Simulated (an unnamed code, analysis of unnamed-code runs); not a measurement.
# A defect in a sheet: V_Se-H2 in monolayer InSe, part 2 of 2

We look for the structure, spin, formation energy and gap states of neutral V_Se-H2 in monolayer InSe. Model: a cell of 36 host atoms with 1 Se taken out and 2 H put in.

unnamed code; plane-wave PAW DFT, LDA; supercells relaxed in a periodic cell with vacuum, the primitive cell and the final single points with the Coulomb interaction cut along the normal.

So far, gap on the k-mesh (eV): step 4 (band edges against the vacuum level) 1.68.

## Step 6: Energies and states on the vacuum scale (continued)

From eigenstates.tsv, first k-point; energies on the run's zero. The participation number counts the atoms that a state is spread over, of 37; bands count from 0.

| spin | band | energy (eV) | occupation | participation | largest share on | share |
| --- | --- | --- | --- | --- | --- | --- |
| both | 248 | -6.503 | 2.00 | 15.3 | Se19 | 0.10 |
| both | 249 | -6.486 | 2.00 | 20.4 | Se12 | 0.11 |
| both | 250 | -6.479 | 2.00 | 20.0 | Se34 | 0.08 |
| both | 251 | -6.460 | 2.00 | 26.4 | Se11 | 0.06 |
| both | 252 | -6.225 | 2.00 | 26.9 | Se27 | 0.06 |
| both | 253 | -6.088 | 2.00 | 17.3 | H37 | 0.09 |
| both | 254 | -4.382 | 0.00 | 33.2 | Se11 | 0.05 |
| both | 255 | -4.127 | 0.00 | 18.6 | In32 | 0.13 |
| both | 256 | -3.777 | 0.00 | 31.6 | In33 | 0.05 |
| both | 257 | -3.745 | 0.00 | 23.8 | In5 | 0.09 |
| both | 258 | -3.686 | 0.00 | 20.5 | In21 | 0.09 |

Under LDA at the first k-point of a 2×2×1 Γ-centred mesh, the highest filled state is spread over 17 of 37 atoms, and the lowest empty one, 1.71 eV above it, is spread over 33 of 37 atoms.

Löwdin populations of the atoms near the centre, and their excess over far atoms of the same element, which can also hold differences between inequivalent host sites (the log counts sites from 0):

| atom | distance from the centre (Å) | electrons | excess |
| --- | --- | --- | --- |
| H36 | 1.34 | 1.119 | - |
| H37 | 1.35 | 1.120 | - |
| In32 | 2.35 | 12.722 | -0.054 |
| In17 | 2.73 | 12.770 | -0.006 |
| In28 | 2.73 | 12.772 | -0.005 |
| Se34 | 3.85 | 16.178 | 0.018 |
| Se22 | 3.85 | 16.178 | 0.017 |
| Se3 | 3.85 | 16.167 | 0.006 |

Smooth density of the highest filled band in the ca plane at fractional y = 0.444, through the centre, with atoms of Se and H within 0.45 Å of it.

Ten even steps from '0' (-0.011 Å⁻³) to '9' (0.061 Å⁻³), each cell a mean:
```
11111222111111111112344321111111111111111111
11112332122111111112342221111111111111111111
11112330022111111111220132111111111111111111
11111221232111111111124442111111111111111111
11111111221111111111122222111111111111111111
11111111111111221111111111111111111111111111
11111111111112211112221111111111111111111111
11111111111111111124653111111111111111111111
11111111111111111125963211111111111111111111
11111221122111111122332111111111111111111111
11111221122111111111111111111111111111111111
11111121122111111123432111111111111111111111
11111111111111111126973211111111111111111111
11111111111111111124652111111111111111111111
11111111111112211111221111111111111111111111
11111111111111221111111111111111111111111111
11111111221111111111123322111111111111111111
11111221232111111111123442111111111111111111
11112330033211111111220132111111111111111111
11112332122111111112343221111111111111111111
11111222111111111112344321111111111111111111
11111111111111111111222111111111111111111111
11111111111111111111111111111111111111111111
11111111111111111111222211111111111111111111
```
Columns run along c (16.0 Å, from fractional 0.36 to 0.79 of the cell), rows up along a (11.9 Å). Atoms in or near the plane, at fractional coordinates: Se at (0.57, 0.21), Se at (0.43, 0.22), Se at (0.43, 0.55), Se at (0.57, 0.90), Se at (0.43, 0.89), H at (0.55, 0.66), H at (0.55, 0.48).

Smooth density of the lowest empty band in the ca plane at fractional y = 0.444, through the centre, with atoms of Se and H within 0.45 Å of it.

Ten even steps from '0' (-0.57 × 1e-2 Å⁻³) to '9' (1.63 × 1e-2 Å⁻³), each cell a mean:
```
22223444333222222223455432222222222222222222
22233554475322222223563332222222222222222222
22233440098422222223550233222222222222222222
22223333686322222223344443322222222222222222
22222223333223322222223333222222222222222222
22222222222333322334433222222222222222222222
22222222333333223467753322222222222222222222
22222222223332223568864322222222222222222222
22222222333222233456653222222222222222222222
22222223454322233333332222222222222222222222
22222231176322223333222222222222222222222222
22222223454322233333332222222222222222222222
22222222232222233456753222222222222222222222
22222222223332223578864322222222222222222222
22222222333333223467753322222222222222222222
22222222222333322334433222222222222222222222
22222223443223322222233333222222222222222222
22223333696322222223344443322222222222222222
22233440098422222223550133222222222222222222
22233554465322222223564332222222222222222222
22223343332222222222355432222222222222222222
22222333222332222222333322222222222222222222
22222223333333222222222222222222222222222222
22222333222232222222333322222222222222222222
```
Columns run along c (16.0 Å, from fractional 0.36 to 0.79 of the cell), rows up along a (11.9 Å). Atoms in or near the plane, at fractional coordinates: Se at (0.57, 0.21), Se at (0.43, 0.22), Se at (0.43, 0.55), Se at (0.57, 0.90), Se at (0.43, 0.89), H at (0.55, 0.66), H at (0.55, 0.48).

Valence density in the ca plane at fractional y = 0.444, through the centre, with atoms of Se and H within 0.45 Å of it. It is the smooth field of the valence electrons, not physical close to the nuclei.

Values in e/Å³, 13 rows by 16 columns, each cell a mean:
```
 0  0  2  1  0  0  0  1  4  0  0  0  0  0  0  0
 0  0 10  6  0  0  0  2 12  0  0  0  0  0  0  0
 0  0  0  0  0  0  0  0  0  0  0  0  0  0  0  0
 0  0  0  0  0  0  0  0  0  0  0  0  0  0  0  0
 0  0  0  0  0  0  0  1  0  0  0  0  0  0  0  0
 0  0  9  5  0  0  0  0  0  0  0  0  0  0  0  0
 0  0  2  1  0  0  0  0  0  0  0  0  0  0  0  0
 0  0  0  0  0  0  0  0  0  0  0  0  0  0  0  0
 0  0  0  0  0  0  0  0  0  0  0  0  0  0  0  0
 0  0  6  3  0  0  0  1  5  0  0  0  0  0  0  0
 0  0  6  4  0  0  0  2 11  0  0  0  0  0  0  0
 0  0  0  0  0  0  0  0  0  0  0  0  0  0  0  0
 0  0  0  0  0  0  0  0  0  0  0  0  0  0  0  0
```
Columns run along c (16.0 Å, from fractional 0.36 to 0.79 of the cell), rows up along a (11.9 Å). Atoms in or near the plane, at fractional coordinates: Se at (0.57, 0.21), Se at (0.43, 0.22), Se at (0.43, 0.55), Se at (0.57, 0.90), Se at (0.43, 0.89), H at (0.55, 0.66), H at (0.55, 0.48).

Formation energy from total energies, with Se (trigonal (grey) selenium) and H (H2 molecule) as references:

| total moment (μB) | formation energy (eV) |
| --- | --- |
| 0 | 2.11 |
| 2 | 3.08 |

At the limits that the elements set: 1.23 eV (In-rich) and 2.11 eV (Se-rich); other compounds of these elements are not counted.

## Step 7: Results

| Item | Value |
| --- | --- |
| valence top of the perfect sheet below vacuum | 6.19 eV |
| gap of the perfect sheet (LDA) | 1.67 eV |
| largest displacement, common shift taken out | 0.87 Å |
| atoms nearest to the centre | H 1.34, H 1.35, In 2.35, In 2.73, In 2.73, Se 3.85, Se 3.85, Se 3.85, Se 3.86 Å |
| formation energy, elements as references (LDA) | 2.11 eV |
| moment of the lowest state among those obtained | 0 μB |
| levels over 0.1 eV inside the gap, on about a quarter of the atoms or fewer | 0 |

Under LDA the neutral defect costs 2.11 eV against the perfect sheet and the elements' reference phases, lowest with the moment held at 0 μB; the state with 2 μB lies 0.98 eV higher. The two ended in unlike structures (atoms up to 2.6 Å apart), and neither moment was tried on the other's structure, so this difference is not that of the spin alone. At the first k-point no level inside the gap and clear of its edges is confined to about a quarter of the atoms or fewer. What this leaves open: the images lie 11.9 Å apart in the plane; semilocal functionals make the gap too small and spread bound carriers; Kohn–Sham levels are not transition levels, and excitons, strong in sheets, are left out; a free-standing sheet, no substrate.

Wall times in the study that this comes from, which may hold more runs than are used here (unnamed code, cutoff 420 eV), on shared hosts:

| run | level | formula | atoms | k-mesh | hardware | wall time |
| --- | --- | --- | --- | --- | --- | --- |
| cell relaxation | LDA | Se | 3 | 7×7×6 | 1 thread of Arm Neoverse V2 | 84 s |
| relaxation of atoms | LDA | H | 2 | 1×1×1 | 1 thread of Arm Neoverse V2 | 8.3 s |
| cell relaxation | LDA | InSe | 4 | 9×9×1 | 4 threads of Intel Xeon Platinum 8488C (Sapphire Rapids) | 20 s |
| SCF | LDA | InSe | 36 | 1×1×1 | 4 threads of Intel Xeon Platinum 8488C (Sapphire Rapids) | 9.7 s |
| SCF | LDA | InSe | 36 | 2×2×1 | 4 threads of Intel Xeon Platinum 8488C (Sapphire Rapids) | 17 s |
| relaxation of atoms | LDA | InSe | 36 | 2×2×1 | 4 threads of Intel Xeon Platinum 8488C (Sapphire Rapids) | 2.1 min |
| SCF and bands | LDA | InSe | 4 | 6×6×1 | 4 threads of Intel Xeon Platinum 8488C (Sapphire Rapids) | 8.4 s |
| relaxation of atoms | LDA | In18H2Se17 | 37 | 2×2×1 | 4 threads of Intel Xeon Platinum 8488C (Sapphire Rapids) | 3.6 min |
| relaxation of atoms | LDA, spin-polarised | In18H2Se17 | 37 | 2×2×1 | 4 threads of Intel Xeon Platinum 8488C (Sapphire Rapids) | 22 min |
| SCF and DOS | LDA | In18H2Se17 | 37 | 2×2×1 | 4 threads of Intel Xeon Platinum 8488C (Sapphire Rapids) | 2.5 min |
| SCF and DOS | LDA, spin-polarised | In18H2Se17 | 37 | 2×2×1 | 4 threads of Intel Xeon Platinum 8488C (Sapphire Rapids) | 6.7 min |
| cell relaxation | LDA | In | 1 | 17×17×17 | 1 thread of Arm Neoverse V2 | 41 s |

[Logs are printed without paths, hosts, clocks, repeated set-up lines and the standing remarks that a program may print on its own settings, such as how far it seeks lower states.]

[Hosts, paths, dates, database ids (printed as entryN), source tags and the programs' standing remarks are cut or masked in the printed files.]

[Maps of the electrostatic potential energy from the unnamed code leave out the sawtooth potential of an applied field or a dipole correction, so their vacuum need not be flat.]
